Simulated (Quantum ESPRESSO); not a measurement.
# Near-edge structure at the Te K edge of InTe (Pm-3m), part 2 of 4

Aim: the near-edge shape at the Te K edge of InTe (Pm-3m), and what the core hole does to it.

Quantum ESPRESSO 7.5; X-ray absorption near-edge structure, plane-wave PAW LDA, one-electron final states by a Lanczos continued fraction.

So far. Step 2 (Ground state of the crystal): The mesh shows no gap, so the system is treated as a metal and the core electron is put at the Fermi level (neutral cell). Step 3 (Spectrum without a core hole, Te atom 1): Main maxima below 30 eV (height): 26.8 eV (1.24). A K edge sees empty p states on the absorber.

## Step 6: Supercell with XCH, Te atom 1

Level of this step: plane-wave PAW DFT, LDA, scalar-relativistic, self-consistent field (Quantum ESPRESSO).

The holes are 6.3 Å apart. The excited electron is kept in the cell, where it fills the lowest empty states and screens the hole.

The input, scf.in:

```
&control
   calculation='scf', prefix='x', pseudo_dir='../pp', outdir='tmp', tprnfor=.true.
/
&system
   ibrav=0, nat=8, ntyp=3, nbnd=48
   ecutwfc=41, ecutrho=240
   occupations='smearing', smearing='mv', degauss=0.015
/
&electrons
   conv_thr=8.0e-08, electron_maxstep=120
   mixing_beta=0.5
/
ATOMIC_SPECIES
Te0 1.0 Te.lda-n-kjpaw-1sch.UPF
Te 1.0 Te.lda-n-kjpaw.UPF
In 1.0 In.lda-dn-kjpaw.UPF
CELL_PARAMETERS angstrom
  3.61000000 3.61000000 3.61000000
  -3.61000000 3.61000000 -3.61000000
  -3.61000000 -3.61000000 3.61000000
ATOMIC_POSITIONS crystal
Te0  0.50000000 0.00000000 0.00000000
Te   0.50000000 0.50000000 0.50000000
Te   0.00000000 0.00000000 0.50000000
Te   0.00000000 0.50000000 0.00000000
In   0.00000000 0.00000000 0.00000000
In   0.00000000 0.50000000 0.50000000
In   0.50000000 0.00000000 0.50000000
In   0.50000000 0.50000000 0.00000000
K_POINTS automatic
5 5 5 0 0 0
```

Command:

```bash
$ OMP_NUM_THREADS=1 mpirun --oversubscribe --bind-to none -np 4 pw.x -nk 4 -in scf.in > scf.out
```

What it wrote:

```text
     [... banner and references ...]
[banner, memory and clock lines left out]
using ibrav=0 with symmetry is DISCOURAGED, use correct ibrav instead

     G-vector sticks info

     bravais-lattice index     =            0
     lattice parameter (alat)  =      11.8159  a.u.
     unit-cell volume          =    1269.9254 (a.u.)^3
     number of atoms/cell      =            8
     number of atomic types    =            3
     number of electrons       =        77.00
     number of Kohn-Sham states=           48
     kinetic-energy cutoff     =      41.0000  Ry
     charge density cutoff     =     240.0000  Ry
     scf convergence threshold =      8.0E-08
     mixing beta               =       0.5000
     number of iterations used =            8  plain     mixing
     Exchange-correlation= SLA  PZ   NOGX NOGC
                           (   1   1   0   0   0   0   0)

     celldm(1)=  11.815897  celldm(2)=   0.000000  celldm(3)=   0.000000
     celldm(4)=   0.000000  celldm(5)=   0.000000  celldm(6)=   0.000000

     crystal axes: (cart. coord. in units of alat)
               a(1) = (   0.577350   0.577350   0.577350 )
               a(2) = (  -0.577350   0.577350  -0.577350 )
               a(3) = (  -0.577350  -0.577350   0.577350 )

     reciprocal axes: (cart. coord. in units 2 pi/alat)
               b(1) = ( -0.000000  0.866025  0.866025 )
               b(2) = ( -0.866025  0.866025  0.000000 )
               b(3) = ( -0.866025  0.000000  0.866025 )

     PseudoPot. #1 for Te:     Pseudo is Projector augmented-wave + core cor, Zval =  7.0

     PseudoPot. #2 for Te:     Pseudo is Projector augmented-wave + core cor, Zval =  6.0

[...]
Davidson diagonalization with overlap
     ethr =  4.78E-10,  avg # of iterations =  4.0

     End of self-consistent calculation

          k =-0.0000 0.0000 0.0000 (  5481 PWs)   bands (ev):

    -4.1294  -3.7604  -3.7604  -3.5973  -3.5973  -3.5111  -3.5111  -3.5111
    -3.4835  -3.4835  -3.4835  -3.4595  -3.4595  -3.4595  -3.4077  -3.4077
    -3.4077  -3.3173  -3.3173  -3.3173  -3.2298  -0.9920   0.4464   0.4464
     4.7373   4.7373   4.7373   5.3416   5.3416   5.3416   6.3656   6.3656
     6.3656   8.0627   8.8664   8.8664   8.8664  11.1802  11.1802  11.1802
    14.7826  14.7826  16.2814  16.2814  16.2814  16.6693  16.6693  16.6693

     [... bands of 9 further k-points ...]

     the Fermi energy is    10.9201 ev

!    total energy              =   -2979.67966168 Ry
     total all-electron energy =    -98978.457805 Ry
     estimated scf accuracy    <       0.00000001 Ry
     smearing contrib. (-TS)   =       0.00093788 Ry
     internal energy E=F+TS    =   -2979.68059955 Ry

     The total energy is F=E-TS. E is the sum of the following terms:
     one-electron contribution =    -127.74611300 Ry
     hartree contribution      =     133.23233682 Ry
     xc contribution           =    -248.00586628 Ry
     ewald contribution        =    -422.71283944 Ry
     one-center paw contrib.   =   -2314.44811765 Ry

     convergence has been achieved in   8 iterations

     Forces acting on atoms (cartesian axes, Ry/au):

     atom    1 type  1   force =     0.00000000    0.00000000   -0.00000000
     atom    2 type  2   force =     0.00000000   -0.00000000   -0.00000000
     atom    3 type  2   force =    -0.00000000    0.00000000    0.00000000
[...]
atom    7 type  3   force =    -0.00000000    0.00000000    0.00000000
     atom    8 type  3   force =     0.00000000   -0.00000000   -0.00000000

     Total force =     0.000000     Total SCF correction =     0.000000

     XML data file, charge density, pseudopotentials, collected wavefunctions
```

The job ended after 21 s (4 MPI ranks of Arm Neoverse V2, shared host; peak memory 0.18 GiB).

Energy with the hole: -1346670.523 eV, cores included.

## Step 7: Spectrum with XCH, Te atom 1

The Lanczos recursion gives the spectrum without computing empty bands; each polarisation needs a run of its own on the full k mesh. xe0 is set between filled and empty states, and states below it are cut, here at the Fermi level, which holds the excited electron. The file of filecore holds the core orbital, taken from the hole-free data set.

The input, xspectra.in:

```
&input_xspectra
   calculation='xanes_dipole', edge='K'
   prefix='x', outdir='tmp', xiabs=1, xe0=10.9201
   xonly_plot=.false., x_save_file='xanes.sav'
   xniter=3000, xcheck_conv=20, xerror=0.005
   xcoordcrys=.false., xepsilon(1)=1, xepsilon(2)=0, xepsilon(3)=0
/
&plot
   xnepoint=501, xemin=-10, xemax=70, terminator=.true., cut_occ_states=.true.
   xgamma=0.4
/
&pseudos
   filecore='../Te.wfc'
/
&cut_occ
   cut_desmooth=0.1, cut_stepl=0.05, cut_stepu=0.05, cut_ierror=1e-5
/
5 5 5 0 0 0
```

Command:

```bash
$ OMP_NUM_THREADS=1 mpirun --oversubscribe --bind-to none -np 4 xspectra.x -nk 4 -in xspectra.in > xspectra.out
```

What it wrote:

```text
     [... banner and references ...]
Reading input_file

     calculation: xanes_dipole

     xepsilon  [cartesian coordinates]:   1.000000   0.000000   0.000000

     xonly_plot: FALSE
        => complete calculation: Lanczos + spectrum plot

     filecore (core-wavefunction file): ../Te.wfc

     main plot parameters:
        cut_occ_states: TRUE
        gamma_mode:  constant
        -> using xgamma [eV]:  0.40
        xemin [eV]: -10.00
        xemax [eV]:  70.00
        xnepoint:  501
        xe0 [eV]:  10.920100 (energy zero read in input file)

     WARNING: variable ef_r is obsolete

                      Reading SCF save directory: x.save

     tmp/x.save/

     Exchange-correlation= PZ
                           (   1   1   0   0   0   0   0)

     G-vector sticks info

                           Getting the Fermi energy

     From SCF save directory:
        ehomo [eV]:   11.1802 (highest occupied level)
        elumo [eV]:   11.3052 (lowest occupied level)
        ef    [eV]:   11.1802

     -> ef (in eV) will be written in x_save_file

                           Energy zero of the spectrum

     -> ef will NOT be used as energy zero of the spectrum
       (because xe0 read in input file)

     G-vector sticks info

     bravais-lattice index     =            0
     lattice parameter (alat)  =      11.8159  a.u.
     unit-cell volume          =    1269.9254 (a.u.)^3
     number of atoms/cell      =            8
     number of atomic types    =            3
     number of electrons       =        77.00
     number of Kohn-Sham states=           48
     kinetic-energy cutoff     =      41.0000  Ry
     charge density cutoff     =     240.0000  Ry
     Exchange-correlation= PZ
                           (   1   1   0   0   0   0   0)

     celldm(1)=  11.815897  celldm(2)=   0.000000  celldm(3)=   0.000000
     celldm(4)=   0.000000  celldm(5)=   0.000000  celldm(6)=   0.000000

     crystal axes: (cart. coord. in units of alat)
               a(1) = (   0.577350   0.577350   0.577350 )
               a(2) = (  -0.577350   0.577350  -0.577350 )
               a(3) = (  -0.577350  -0.577350   0.577350 )

     reciprocal axes: (cart. coord. in units 2 pi/alat)
               b(1) = ( -0.000000  0.866025  0.866025 )
               b(2) = ( -0.866025  0.866025  0.000000 )
               b(3) = ( -0.866025  0.000000  0.866025 )

     PseudoPot. #1 for Te:     Pseudo is Projector augmented-wave + core cor, Zval =  7.0

     PseudoPot. #2 for Te:     Pseudo is Projector augmented-wave + core cor, Zval =  6.0

     PseudoPot. #3 for In:     Pseudo is Projector augmented-wave + core cor, Zval = 13.0

     atomic species   valence    mass     pseudopotential
     Te0               7.00     1.00000     Te( 1.00)
     Te                6.00     1.00000     Te( 1.00)
     In               13.00     1.00000     In( 1.00)

     48 Sym. Ops., with inversion, found

   Cartesian axes

     site n.     atom                  positions (alat units)
         1        Te0    tau(   1) = (   0.2886751   0.2886751   0.2886751  )
         2        Te     tau(   2) = (  -0.2886751   0.2886751   0.2886751  )
         3        Te     tau(   3) = (  -0.2886751  -0.2886751   0.2886751  )
         4        Te     tau(   4) = (  -0.2886751   0.2886751  -0.2886751  )
         5        In     tau(   5) = (   0.0000000   0.0000000   0.0000000  )
         6        In     tau(   6) = (  -0.5773503   0.0000000   0.0000000  )
         7        In     tau(   7) = (   0.0000000   0.0000000   0.5773503  )
         8        In     tau(   8) = (   0.0000000   0.5773503   0.0000000  )

     number of k points=   125  Marzari-Vanderbilt smearing, width (Ry)=  0.0150

     Number of k-points >= 100: set verbosity='high' to print them.

     Dense  grid:    79837 G-vectors     FFT dimensions: (  60,  60,  60)

     Smooth grid:    44843 G-vectors     FFT dimensions: (  50,  50,  50)

     The potential is recalculated from file :
     tmp/x.save/charge-density

     Starting wfcs are   52 atomic wfcs
     Checking if some PAW data can be deallocated...

               Reading core wavefunction file for the absorbing atom

     ../Te.wfc successfully read

                              Attributing the PAW radii
                     for the absorbing atom [units: Bohr radius]

        PAW proj 1: r_paw(l= 0)= 3.15  (1.5*r_cut)
        PAW proj 2: r_paw(l= 0)= 3.15  (1.5*r_cut)
        PAW proj 3: r_paw(l= 1)= 3.45  (1.5*r_cut)
        PAW proj 4: r_paw(l= 1)= 3.45  (1.5*r_cut)
        PAW proj 5: r_paw(l= 2)= 3.60  (1.5*r_cut)
        PAW proj 6: r_paw(l= 2)= 3.60  (1.5*r_cut)

        NB: The calculation will not necessary use all these r_paw values.
            - For a edge in the electric-dipole approximation,
              only the r_paw(l=1) values are used.
            - For a K edge in the electric-quadrupole approximation,
              only the r_paw(l=2) values are used.

            - For a L2 or L3 edge in the electric-quadrupole approximation,

              all projectors (s, p and d) are used.

                          Starting XANES calculation
                     in the electric dipole approximation

     Method of calculation based on the Lanczos recursion algorithm
        - STEP 1: Construction of a kpoint-dependent Lanczos basis,
          in which the Hamiltonian is tridiagonal (each 'iter'
          corresponds to the calculation of one more Lanczos vector)
        - STEP 2: Calculation of the cross-section as a continued fraction
          averaged over the k-points.

     ... Begin STEP 1 ...

        Radial transition matrix element(s) used in the calculation of the
        initial vector of the Lanczos basis (|tilde{phi}_abs> normalized)
        | For PAW proj. (l=1) #1: radial matrix element =   0.001121540
        | For PAW proj. (l=1) #2: radial matrix element =   0.001552295

NB: the    32 k-point are not all listed below because npool=  4
        |-------------------------------------------------------------
        ! k-point #     1:  (-0.0000,  0.0000,  0.0000),  0.0160,   1
        |-------------------------------------------------------------
 okvan= T
        |   Norm of the initial Lanczos vector: 0.16055785E-02
        |   Estimated error at iter     20:   1.00903270
        |   Estimated error at iter     40:   0.57691624
        |   Estimated error at iter     60:   0.42633290
        |   Estimated error at iter     80:   0.14936084
        |   Estimated error at iter    100:   0.19065904
[...]
!   => CONVERGED at iter    180 with error=  0.00012320
        |-------------------------------------------------------------
        ! k-point #     2:  (-0.1732,  0.0000,  0.1732),  0.0160,   1
        |-------------------------------------------------------------
 okvan= T
        |   Norm of the initial Lanczos vector: 0.16055874E-02
[...]
!   => CONVERGED at iter    460 with error=  0.00470318
        |-------------------------------------------------------------
     [... 29 further k-points ...]
        ! k-point #    32:  (-0.3464,  0.3464,  0.3464),  0.0160,   1
        |-------------------------------------------------------------
 okvan= T
        |   Norm of the initial Lanczos vector: 0.16055889E-02
[...]
|   Estimated error at iter    400:   0.01198440
        |   Estimated error at iter    420:   0.01115795
        |   Estimated error at iter    440:   0.01100298
        !   => CONVERGED at iter    460 with error=  0.00430840

     Results of STEP 1 successfully written in x_save_file
     x_save_file name:
     ->  xanes.sav
     x_save_file version:  2

     ... End STEP 1 ...

     ... Begin STEP 2 ...

     The spectrum is calculated using the following parameters:
        xe0 [eV]:   10.9201
        the occupied states are elimintate from the spectrum
        xemin [eV]: -10.00
        xemax [eV]:  70.00
        xnepoint:  501
        constant broadening parameter [eV]:    0.400
        Core level energy [eV]: -0.3181E+05
         (from electron binding energy of neutral atoms in X-ray data booklet)

     Cross-section successfully written in xanes.dat

     ... End STEP 2 ...

                                END JOB XSpectra
```

Elapsed: 87 s, on 4 MPI ranks; peak memory 0.13 GiB.

The Te K spectrum, Te atom 1, excited-electron core hole (neutral cell) (energy from the energy zero of the input (xe0, at the border of filled and empty states); intensity scaled to a mean of 1 over the first 20 eV; folded afterwards to Lorentzian half width 4.95 eV; the points at xe0, where the cut of filled states can leave a spike, are interpolated):

| E (eV) | intensity |
| --- | --- |
| -2.0 | 0.48 |
| -1.4 | 0.53 |
| -0.8 | 0.58 |
| -0.2 | 0.64 |
| 0.4 | 0.69 |
| 1.0 | 0.74 |
| 1.6 | 0.79 |
| 2.2 | 0.84 |
| 2.8 | 0.88 |
| 3.4 | 0.92 |
| 4.0 | 0.94 |
| 4.6 | 0.97 |
| 5.2 | 0.98 |
| 5.8 | 0.99 |
| 6.4 | 0.99 |
| 7.0 | 1.00 |
| 7.6 | 1.00 |
| 8.2 | 1.00 |
| 8.8 | 1.00 |
| 9.4 | 1.01 |
| 10.0 | 1.01 |
| 10.6 | 1.02 |
| 11.2 | 1.03 |
| 11.8 | 1.04 |
| 12.4 | 1.05 |
| 13.0 | 1.06 |
| 13.6 | 1.06 |
| 14.2 | 1.07 |
| 14.8 | 1.08 |
| 15.4 | 1.08 |
| 16.0 | 1.09 |
| 16.6 | 1.10 |
| 17.2 | 1.10 |
| 17.8 | 1.11 |
| 18.4 | 1.12 |
| 19.0 | 1.13 |
| 19.6 | 1.14 |
| 20.2 | 1.15 |
| 20.8 | 1.16 |
| 21.4 | 1.17 |
| 22.0 | 1.18 |
| 22.6 | 1.19 |
| 23.2 | 1.20 |
| 23.8 | 1.21 |
| 24.4 | 1.22 |
| 25.0 | 1.22 |
| 25.6 | 1.23 |
| 26.2 | 1.23 |
| 26.8 | 1.22 |
| 27.4 | 1.22 |
| 28.0 | 1.21 |
| 28.6 | 1.20 |
| 29.2 | 1.18 |
| 29.8 | 1.17 |
| 30.4 | 1.16 |
| 31.0 | 1.14 |
| 31.6 | 1.13 |

Main maxima below 30 eV (height): 26.0 eV (1.23). 

## Step 8: Spectrum with XCH, other settings, Te atom 1

A test of how far the spectrum depends on this setting.

Changed against the first core-hole run: k mesh from sound to coarse.

xspectra.in, as its differences from that of step 7:

```diff
@@ -17,2 +17,2 @@
 /
-5 5 5 0 0 0
+4 4 4 0 0 0
```

What it wrote:

```text
     [... banner and references ...]
Reading input_file

     calculation: xanes_dipole

     xepsilon  [cartesian coordinates]:   1.000000   0.000000   0.000000

     xonly_plot: FALSE
        => complete calculation: Lanczos + spectrum plot

     filecore (core-wavefunction file): ../Te.wfc

     main plot parameters:
        cut_occ_states: TRUE
        gamma_mode:  constant
        -> using xgamma [eV]:  0.40
        xemin [eV]: -10.00
        xemax [eV]:  70.00
        xnepoint:  501
        xe0 [eV]:  10.920100 (energy zero read in input file)

[...]
x_save_file name:
     ->  xanes.sav
     x_save_file version:  2

     ... End STEP 1 ...

     ... Begin STEP 2 ...

     The spectrum is calculated using the following parameters:
        xe0 [eV]:   10.9201
        the occupied states are elimintate from the spectrum
        xemin [eV]: -10.00
        xemax [eV]:  70.00
        xnepoint:  501
        constant broadening parameter [eV]:    0.400
        Core level energy [eV]: -0.3181E+05
         (from electron binding energy of neutral atoms in X-ray data booklet)

     Cross-section successfully written in xanes.dat

     ... End STEP 2 ...

                                END JOB XSpectra
```

Elapsed: 39 s, on 4 MPI ranks; peak memory 0.13 GiB.

These settings depart from the first run's and aren't meant as converged.

The scaled spectrum changes by 1 % r.m.s. The highest intensity below 24 eV stays at 23.9 eV.

| E (eV) | first run | this run |
| --- | --- | --- |
| -2.0 | 0.48 | 0.50 |
| -0.5 | 0.61 | 0.63 |
| 1.0 | 0.74 | 0.76 |
| 2.5 | 0.86 | 0.87 |
| 4.0 | 0.94 | 0.95 |
| 5.5 | 0.99 | 0.99 |
| 7.0 | 1.00 | 1.00 |
| 8.5 | 1.00 | 1.00 |
| 10.0 | 1.01 | 1.01 |
| 11.5 | 1.04 | 1.03 |
| 13.0 | 1.06 | 1.05 |
| 14.5 | 1.07 | 1.07 |
| 16.0 | 1.09 | 1.08 |
| 17.5 | 1.11 | 1.10 |
| 19.0 | 1.13 | 1.12 |
| 20.5 | 1.16 | 1.15 |
| 22.0 | 1.18 | 1.18 |
| 23.5 | 1.21 | 1.20 |
| 25.0 | 1.22 | 1.22 |
| 26.5 | 1.23 | 1.22 |
| 28.0 | 1.21 | 1.20 |
| 29.5 | 1.18 | 1.17 |
| 31.0 | 1.14 | 1.14 |

## Step 9: The atom with a core hole

The transition-state run needs a data set with half a core electron removed.

The input, Te.lda-n-kjpaw-1shch.ld1.in:

```
&input
   title='Te', zed=52., rel=1, iswitch=3, dft='PZ',
   config='1s1.5 2s2 2p6 3s2 3p6 3d10 4s2 4p6 5s2 5p4.5 4d10 5d-1'
/
&inputp
   file_pseudopw='Te.lda-n-kjpaw-1shch.UPF', author='',
   lpaw=.true.,
   pseudotype=3,
   lloc=-1,
   rcloc=2.1,
   which_augfun='PSQ',
   rmatch_augfun_nc=.true.,
   nlcc=.true.,
   new_core_ps=.true.,
   rcore=1.8,
   tm=.true.,
   zval=6.5,
   lgipaw_reconstruction=.true., use_paw_as_gipaw=.true.
/
6
5S  1  0  2.00  0.00  1.70  2.10  0.0
5S  1  0  0.00  6.30  1.70  2.10  0.0
5P  2  1  4.50  0.00  1.60  2.30  0.0
5P  2  1  0.00  6.30  1.60  2.30  0.0
5D  3  2  0.00  0.50  1.60  2.40  0.0
5D  3  2  0.00  4.30  1.60  2.40  0.0
```

Command:

```bash
$ ld1.x < Te.lda-n-kjpaw-1shch.ld1.in > Te.lda-n-kjpaw-1shch.ld1.out
```

What it wrote:

```text
     [... banner and references ...]
PAW data will be used for GIPAW calculation
     --------------------------- All-electron run ----------------------------

     Te
     scalar relativistic calculation

     atomic number is 52.00
     dft =PZ   lsd =0 sic =0 latt =0  beta=0.20 tr2=1.0E-14
     Exchange-correlation= PZ
                           (   1   1   0   0   0   0   0)
     mesh =1245 r(mesh) =  99.36066 a.u. xmin = -7.00 dx = 0.01250
     1 Ry =  13.60569312 eV, c = 137.03599908

     n l     nl                  e(Ry)          e(Ha)          e(eV)
[...]
2 1     5P   1( 4.50)       -0.49160       -0.49160        0.00000

     eps = 2.1E-15  iter =  3

     Etot =  -12411.143491 Ry,   -6205.571745 Ha, -168862.209641 eV
     Etotps =  -336.811024 Ry,    -168.405512 Ha,   -4582.547439 eV

     Ekin =      39.830321 Ry,      19.915160 Ha,     541.919123 eV
     Encl =     -69.652089 Ry,     -34.826045 Ha,    -947.664948 eV
     Ehrt =      15.975643 Ry,       7.987821 Ha,     217.359695 eV
     Ecxc =    -322.964899 Ry,    -161.482450 Ha,   -4394.161309 eV
     (Ecc =     -10.640088 Ry,      -5.320044 Ha,    -144.765775 eV)

     ---------------------- End of pseudopotential test ----------------------
```

Elapsed: 0.78 s, on 1 MPI rank; peak memory 0.13 GiB.

(Continued in part 3 of 4.)

[Banner, clock and machine lines of the logs are left out without a mark of their own.]

[Logs are printed without paths, hosts, clocks, repeated set-up lines and the standing remarks that a program may print on its own settings, such as how far it seeks lower states.]

[Hosts, paths, dates, database ids (printed as entryN), source tags and the programs' standing remarks are cut or masked in the printed files.]

[Lists of maxima count a maximum above −3 eV only where it reaches 4 % of the highest in the window and stands out from its surroundings by 2 % of it (1.5 % where it reaches 55 %); shoulders and weaker maxima are passed over, and of the rest the first, up to two pre-edge ones and the few strongest are named.]
